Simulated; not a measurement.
# Lattice dynamics of CdS (Greenockite, P6_3mc), part 2 of 2

Wanted: phonon frequencies of CdS (Greenockite, P6_3mc) and what follows from them.

DFT PBE, scalar-relativistic, plane waves, PAW; PAW set soft_1.

So far. Step 3 (Tight relaxation): The largest force component left is 0.22 meV/Å and the pressure is -0.002 GPa, within the tolerances set. The cell now holds 26.04 Å³/atom. The relaxed cell has a = 4.197, c = 6.829 Å (conventional setting).

The database entry behind the starting cell differs from later determinations by our own check (about 0.35 % long), so it need not match the best structure at ambient conditions.

**4. Zone-centre response**

The zone centre is the only wavevector solved here; it holds the modes that light can see, as far as symmetry allows. The response to a homogeneous field gives the Born charges and the dielectric tensor.

Input file input.yaml:

```yaml
crystal:
  lattice:
    - [4.1969235528, 0.0, 0.0]
    - [-2.0984617764, 3.6346424145, 0.0]
    - [0.0, 0.0, 6.8293378715]
  atoms:
    - { symbol: Cd, position: [0.3333333333, 0.6666666667, -0.0007940949] }
    - { symbol: Cd, position: [0.6666666667, 0.3333333333, 0.4992059051] }
    - { symbol: S, position: [0.3333333333, 0.6666666667, 0.3757940949] }
    - { symbol: S, position: [0.6666666667, 0.3333333333, 0.8757940949] }
kpoints:
  mp_grid: { grid: [9, 9, 4] }
hamiltonian:
  xc: pbe
  pseudopotentials: { kind: paw, paw: { folder: soft_1 } }
scf:
  occupations: { method: fixed }
output:
  eigenvalues: true
phonons:
  method: dfpt
  dielectric: true
  rigid_motions: translations
```

Launch:

```
$ dft run input.yaml --threads 4 --pin off --max-ram 8192MiB --backend cpu --events-out ev --progress --plain --runs-dir out
```

Numbers of over 12 decimals in the logs are rounded to 6 here.

Output:

```text
[...]
Crystal: 4 atoms, lattice volume = 104.177 Å³
Basis set: ecut = 420 eV, 1985 PW (Γ), exchange–correlation on 60×60×96 points (8 copies of the dense FFT grid, shifted against one another)
Bands: 32, of which v1, the nominal top of the filled ones, is band 26 counted from 1 (25 counted from 0)
Symmetry: 12 space group operations
k-points: 95 of 324 (irreducible under 2 space group operations, time reversal used)
[...]
SCF iter   1: F=—  HF=-18315.951034 eV  |F-HF|=—  |Δ(HF+E_count)|=         —  Δρ=2.82e-2  dr2=7.07e-1  ethr=3.10e-3  ⟨swp⟩=5.0  Hψ=10694  notcnv=0  defer=375
[...]
SCF iter  10: F=-18315.805380 eV  HF=-18315.805380 eV  |F-HF|=5.82e-11  |Δ(HF+E_count)|=   1.71e-9  Δρ=1.56e-7  dr2=2.63e-11  ethr=1.00e-12  ⟨swp⟩=15.2  Hψ=21903  notcnv=0
SCF 1 converged in 10 iterations: F = -18315.805380 eV  dr2 = 2.63e-11
[...]
NSCF: frozen V_eff on 4 k-points
DFPT response loops at Γ: preconditioner auto → Resta (q_TF=auto, 2.430 Å⁻¹)  ε∞=7.3 (no band partly filled); β = 1.00, the filter's whole step (`scf.mixing.beta` (0.50) is not read by the response loops at its default; to damp them type it under 1.00, their step now; it binds the ground state too); Broyden in place of MSR1
── the response to a field inside a basis, on 12×12×6 k-points: an SCF that follows is theirs, and a resumed run solves both again ──
Bands: 27, of which v1, the nominal top of the filled ones, is band 26 counted from 1 (25 counted from 0)
k-points: 126
[...]
Eigensolver: Dense (126 Hₖ)
SCF iter   1: F=—  HF=-18315.786937 eV  |F-HF|=—  |Δ(HF+E_count)|=         —  Δρ=1.78e-4  dr2=5.58e-6  ethr=1.00e-1
[...]
SCF iter   4: F=-18315.786946 eV  HF=-18315.786946 eV  |F-HF|=2.51e-8  |Δ(HF+E_count)|=   1.21e-7  Δρ=3.40e-6  dr2=2.19e-8  ethr=2.90e-10
SCF 1 converged in 4 iterations: F = -18315.786946 eV  dr2 = 2.19e-8
[...]
WARN: field response: ε∞ stands inside a basis, on 12×12×6 points; the force constants stand on the 9×9×4 k-mesh, whose period is 9.16 times the interband length at k = (0.0000, 0.0000, 0.0000), direct gap 1.111 eV, under 14: take them and everything formed from them as unconverged, and compare with a denser kpoints.mp_grid
SCF converged after 10 iterations
Free energy (F): -18315.805380 eV
[...]
Internal energy: -18315.805380 eV  (E = F + TS)
E sigma→0 (E₀):  -18315.805380 eV
Fermi energy:    6.240020 eV
[...]
--- Band table (eV; the first three rows and the last of 95) ---
  k-point 0: bands = [... 22 lower, 5.5475, 6.2017, 6.2400, 6.2400, 7.3507, 8.9747, 12.7105, 12.7105, ... 2 higher]
  k-point 1: bands = [... 22 lower, 5.6434, 5.6434, 6.1327, 6.1327, 8.2274, 9.0412, 12.5208, 12.7794, ... 2 higher]
  k-point 2: bands = [... 22 lower, 5.8823, 5.8823, 5.8823, 5.8823, 8.9937, 8.9937, 12.3541, 12.3541, ... 2 higher]
  k-point 94: bands = [... 22 lower, 4.5944, 4.5944, 5.1144, 5.1144, 10.3833, 10.3833, 11.8827, 11.8827, ... 2 higher]
--- Phonons (Γ-DFPT): 4 representative perturbations + reference, on 95 of 324 k-points (Σ response iterations 14) ---
  k mesh reduced under 2 symmetry operations, with k and −k counted as one. Each operation leaves every solved perturbation unchanged. A smaller set is not considered because the run solves the response to a homogeneous field
  ASR residual: 2.172e-5 → 0.000e0 eV/Å²; symmetrization residual: 8.234e-6 eV/Å²
  ASR residual per site (eV/Å²): 1.70e-5 1.70e-5 2.17e-5 2.17e-5
  Γ frequencies (cm⁻¹): 0.00 0.00 0.00 43.39 43.39 128.80 211.53 219.22 219.22 231.46 231.46 280.09
  ε∞ (high-frequency dielectric tensor):
        6.069126     0.000000     0.000000
       -0.000000     6.069126    -0.000000
        0.000000    -0.000000     6.158264
  ε⁰ (static dielectric tensor: ions relaxed, cell fixed):
        9.808842    -0.000000     0.000000
       -0.000000     9.808842     0.000000
        0.000000     0.000000    10.507045
  ε⁰ − ε∞ (ionic part):
        3.739716    -0.000000     0.000000
       -0.000000     3.739716     0.000000
        0.000000     0.000000     4.348781
  softest optical mode at Γ: 43.39 cm⁻¹; the repairs (sum rule, projections) moved no ω² at Γ by more than (1.01 cm⁻¹)²
  Born effective charges Z* (e; rows j = field, columns β = displacement):
    site 0:
         2.17854    0.00000    0.00000
        -0.00000    2.17854   -0.00000
         0.00000   -0.00000    2.26683
    site 1:
         2.17854   -0.00000    0.00000
         0.00000    2.17854    0.00000
         0.00000    0.00000    2.26683
    site 2:
        -2.17854   -0.00000   -0.00000
        -0.00000   -2.17854   -0.00000
        -0.00000   -0.00000   -2.26683
    site 3:
        -2.17854    0.00000   -0.00000
         0.00000   -2.17854    0.00000
        -0.00000   -0.00000   -2.26683
  Z* charge neutrality: 7.055e-3 e pre-enforcement
  solved inside a basis spanned on kpoints, on 12×12×6 k-points transformed towards the longest dipole: ε∞ is read to err by 2.5e-2, Z* by 2.4e-2 e (field_mesh: kpoints solves on kpoints); Z* is corrected for what the basis lacks
  optical modes at Γ without the LO–TO term, one row a degenerate level:
      ω (cm⁻¹)  modes    IR ((D/Å)²/amu)
         43.39      2             0.0000
        128.80      1             0.0000
        211.53      1             9.5047
        219.22      2            17.5573
        231.46      2             0.0000
        280.09      1             0.0000
  optical modes at Γ + LO–TO along q̂ = [1.0000, 0.0000, 0.0000]:
      ω (cm⁻¹)  modes    IR ((D/Å)²/amu)
         43.39      2             0.0000
        128.80      1             0.0000
        211.53      1             9.5047
        219.22      1             8.7786
        231.46      2             0.0000
        278.70      1             8.7786
        280.09      1             0.0000
  optical modes at Γ + LO–TO along q̂ = [0.0000, 1.0000, 0.0000]:
      ω (cm⁻¹)  modes    IR ((D/Å)²/amu)
         43.39      2             0.0000
        128.80      1             0.0000
        211.53      1             9.5047
        219.22      1             8.7786
        231.46      2             0.0000
        278.70      1             8.7786
        280.09      1             0.0000
  optical modes at Γ + LO–TO along q̂ = [0.0000, 0.0000, 1.0000]:
      ω (cm⁻¹)  modes    IR ((D/Å)²/amu)
         43.39      2             0.0000
        128.80      1             0.0000
        219.22      2            17.5573
        231.46      2             0.0000
        276.31      1             9.5047
        280.09      1             0.0000
```

Run time: 3.9 min. Hardware: 4 threads of Intel Xeon at 2.50GHz (Skylake/Cascade Lake), shared host; peak memory 1.4 GiB.

Numbers from this step:

- sum-rule residual before enforcement: 2.17e-5 eV/Å²
- miss of the charge sum rule: 0.007055 e
- estimated error of the dielectric tensor: 0.02508
- estimated error of the Born charges: 0.02402 e
- point group: 6mm
- highest optical mode at the zone centre (no LO-TO term): 280.1 cm⁻¹
- lowest optical zone-centre mode: 43.39 cm⁻¹
- mean high-frequency dielectric constant: 6.099
- largest Born charge (third of the trace): 2.208 e
- mean static dielectric constant: 10.04
- top of the zone-centre spectrum with the field: 280.1 cm⁻¹

Without the LO-TO term. Patterns of degenerate modes are one choice out of their space. Modes at Γ, with each element's share of the kinetic energy:

| mode | frequency (cm⁻¹) | symmetry | Cd % | S % |
| --- | --- | --- | --- | --- |
| 1 | 0.0 | acoustic | 78 | 22 |
| 2 | 0.0 | acoustic | 78 | 22 |
| 3 | 0.0 | acoustic | 78 | 22 |
| 4 | 43.4 | E2 | 84 | 16 |
| 5 | 43.4 | E2 | 84 | 16 |
| 6 | 128.8 | B1 | 98 | 2 |
| 7 | 211.5 | A1 | 22 | 78 |
| 8 | 219.2 | E1 | 22 | 78 |
| 9 | 219.2 | E1 | 22 | 78 |
| 10 | 231.5 | E2 | 16 | 84 |
| 11 | 231.5 | E2 | 16 | 84 |
| 12 | 280.1 | B1 | 2 | 98 |

Displacements in mode 4 (43.4 cm⁻¹), the largest set to 1:
```
Cd1  0.06 -1.00  0.00
Cd2 -0.06  1.00  0.00
S3  -0.05  0.82  0.00
S4   0.05 -0.82  0.00
```

Displacements in mode 12 (280.1 cm⁻¹), the largest set to 1:
```
Cd1  0.00  0.00 -0.08
Cd2  0.00  0.00  0.08
S3   0.00  0.00  1.00
S4   0.00  0.00 -1.00
```

Optical modes at the zone centre, without and with the macroscopic field of the longitudinal modes; each column is sorted by frequency, so a row need not hold one and the same mode. Modes with and without the field, by row:

| rank among optical modes | no field (cm⁻¹) | q along (1, 0, 0) (cm⁻¹) | q along (0, 0, 1) (cm⁻¹) |
| --- | --- | --- | --- |
| 1 | 43.4 | 43.4 | 43.4 |
| 2 | 43.4 | 43.4 | 43.4 |
| 3 | 128.8 | 128.8 | 128.8 |
| 4 | 211.5 | 211.5 | 219.2 |
| 5 | 219.2 | 219.2 | 219.2 |
| 6 | 219.2 | 231.5 | 231.5 |
| 7 | 231.5 | 231.5 | 231.5 |
| 8 | 231.5 | 278.7 | 276.3 |
| 9 | 280.1 | 280.1 | 280.1 |

Born charge (rows field, columns displacement) (e), principal values of the symmetric part by kind of site:

| atom | atoms with these values | low | middle | high | mean |
| --- | --- | --- | --- | --- | --- |
| Cd1 | 2 | 2.18 | 2.18 | 2.27 | 2.21 |
| S3 | 2 | -2.27 | -2.18 | -2.18 | -2.21 |

In full for Cd1:

```
2.18 0.00 0.00
0.00 2.18 0.00
0.00 0.00 2.27
```

High-frequency dielectric tensor:

```
6.07 0.00 0.00
0.00 6.07 0.00
0.00 0.00 6.16
```

Static dielectric tensor (ions relaxed, fixed cell):

```
 9.81  0.00  0.00
 0.00  9.81  0.00
 0.00  0.00 10.51
```

Transverse modes. Lines of the infrared spectrum (strongest = 100):

| position (cm⁻¹) | label | relative intensity |
| --- | --- | --- |
| 43 | E2 | 0.0 |
| 129 | B1 | 0.0 |
| 212 | A1 | 54 |
| 219 | E1 | 100 |
| 232 | E2 | 0.0 |
| 280 | B1 | 0.0 |

Before it was imposed, the acoustic sum rule was missed by 2.2e-5 eV/Å² and the charge sum rule by 0.0071 e. Small misses are needed for a sound result but don't prove that mesh and cutoff are converged. The lowest optical mode is real, 43.4 cm⁻¹.

The log warns of the k mesh: “the force constants stand on the 9×9×4 k-mesh, whose period is 9.16 times the interband length at k = (0.0000, 0.0000, 0.0000), direct gap 1.111 eV, under 14: take them and everything formed from them as unconverged”.

**5. Summary of results**

| Property | Result |
| --- | --- |
| space group after relaxation (within 0.01 Å) | P6_3mc |
| volume per atom | 26.0 Å³ |
| gap on the k-mesh | 1.11 eV |
| highest optical mode at the zone centre (no LO-TO term) | 280 cm⁻¹ |
| top of the zone-centre spectrum with the field | 280 cm⁻¹ |
| lowest optical zone-centre mode | 43.4 cm⁻¹ |
| mean high-frequency dielectric constant | 6.10 |
| mean static dielectric constant | 10.0 |
| largest Born charge (third of the trace) | 2.21 e |
| imaginary modes at Γ (the only wavevector solved) | none |

**Reading.** The structure is stable against zone-centre distortions, since no mode there is imaginary; other wavevectors were not solved, so zone-boundary instabilities are untested. Without the field, the optical modes at Γ span 43 to 280 cm⁻¹. No dispersion was computed. The highest mode in this list at Γ, 280.1 cm⁻¹, is mostly motion of S (98 % of the kinetic energy). The macroscopic field leaves the top of the zone-centre spectrum where it is. Lattice motion raises the mean dielectric constant from 6.099 to 10.04. The strongest infrared line is at 219 cm⁻¹. With the field response the log warns that the k mesh is coarse for the force constants too, so the frequencies may not be converged. These are harmonic frequencies at zero temperature: anharmonic shifts, linewidths and thermal expansion are left out.

[Logs are printed without paths, hosts, clocks, repeated set-up lines and the standing remarks that a program may print on its own settings, such as how far it seeks lower states.]

[Hosts, paths, dates, database ids (printed as entryN), source tags and the programs' standing remarks are cut or masked in the printed files.]
